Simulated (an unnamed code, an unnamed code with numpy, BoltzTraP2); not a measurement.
## MnBr2: Seebeck coefficient, 900 K against p-type doping, fitted and tested on a withheld row

The database entry behind the starting cell has ideal inner coordinates that were not refined, so it need not match the best structure at ambient conditions.

System: MnBr2, 1 Mn and 2 Br in the cell, space group P-3m1. Cell as run: a = 3.820, b = 3.820, c = 6.190 Å, angles 90.0, 90.0, 120.0°, 3 atoms. From the study “Carriers in MnBr2”.

Method: DFT PBEsol, scalar-relativistic, plane waves, PAW (unnamed code). Settings shared by all rows: cutoff 420 eV, Gaussian occupations. At 300 K and 1e18 cm⁻³ the holes give a Lorenz number of 2.22e-8 V²/K², against 1.86e-8 for one parabolic band: non-parabolic or further bands raise it, and so does an edge that the interpolation resolves poorly, so the value is rough. Semilocal functionals usually give gaps that are too small, and light masses that are too light along with them. Spin–orbit coupling is left out, which can shift and split bands of the heavier elements. If the crystal is layered, the relaxed spacing and all that follows from it lack the dispersion forces that bind the layers. With a net moment the two band edges can belong to opposite spins, so this gap need not be an optical one.

Boltzmann transport in rigid bands with a constant relaxation time, without phonon drag. Mean of the diagonal.

The table, with one value held back:

| p-type doping (cm⁻³) | Seebeck coefficient, 900 K (μV/K) |
| --- | --- |
| 1.000e17 | 326.6 |
| 1.000e18 | 706.5 |
| 3.000e18 | 710.7 |
| 1.000e19 | 621.3 |
| 3.000e19 | 528.1 |
| 1.000e20 | 425.2 |
| 3.000e20 | ? |
| 1.000e21 | 234.1 |

**Question.** Fit the rows given and predict the Seebeck coefficient, 900 K at p-type doping = 3.000e20 cm⁻³.

**Law.** For a non-degenerate semiconductor the Seebeck coefficient moves by (k/e) ln 10 = 198 μV/K for each decade of carriers, a straight line in log10 n. Only rows with |S| over 200 μV/K (a picked bound, near the onset of degeneracy) and past any maximum of |S| are used. In symbols, S = c0 + c1 log10 n, with Seebeck coefficient, 900 K in μV/K.

**Fit.** Least squares on 4 rows: the means are 19.8693 for log10 n and 452.175 for the value; the sums about the means are Sxx = 2.20515 and Sxy = -426.909. So c1 = Sxy/Sxx = -193.597 and c0 = 452.175 − c1 × 19.8693 = 4298.79.

| p-type doping (cm⁻³) | log10 n | computed | fit | computed − fit |
| --- | --- | --- | --- | --- |
| 1.000e19 | 19 | 621.3 | 620.45 | 0.85 |
| 3.000e19 | 19.477 | 528.1 | 528.10 | 0.00 |
| 1.000e20 | 20 | 425.2 | 426.85 | -1.65 |
| 1.000e21 | 21 | 234.1 | 233.25 | 0.85 |

The slope is -194 μV/K a decade, 98 % of the non-degenerate 198.

**Prediction.** At p-type doping = 3.000e20 cm⁻³, log10 n = 20.477, so the law predicts 334.50 μV/K. The computed value is 332.5 μV/K, 2.00 below the prediction (0.6 % of it). The row lies between fitted rows, so this is an interpolation. The miss is 2 times the rms residual of the fit, 1.02.

Measured cost of this study's runs, whether or not they are used above (unnamed code, PBEsol, spin-polarised, MnBr2, 3 atoms, cutoff 420 eV), all on 2 threads of AMD EPYC 9R45 (Zen 5), shared host:

| run | k-mesh | dense mesh | wall time |
| --- | --- | --- | --- |
| SCF | 6×6×4 | – | 1.3 s |
| relaxation of atoms | 9×9×6 | – | 8.4 s |
| SCF, dense-mesh levels and bands, from a saved state | 9×9×6 | 18×18×10 | 7.1 s |
| SCF and states at listed k-points, from a saved state | 9×9×6 | – | 4.7 s |

[Hosts, paths, dates, database ids (printed as entryN), source tags and the programs' standing remarks are cut or masked in the printed files.]
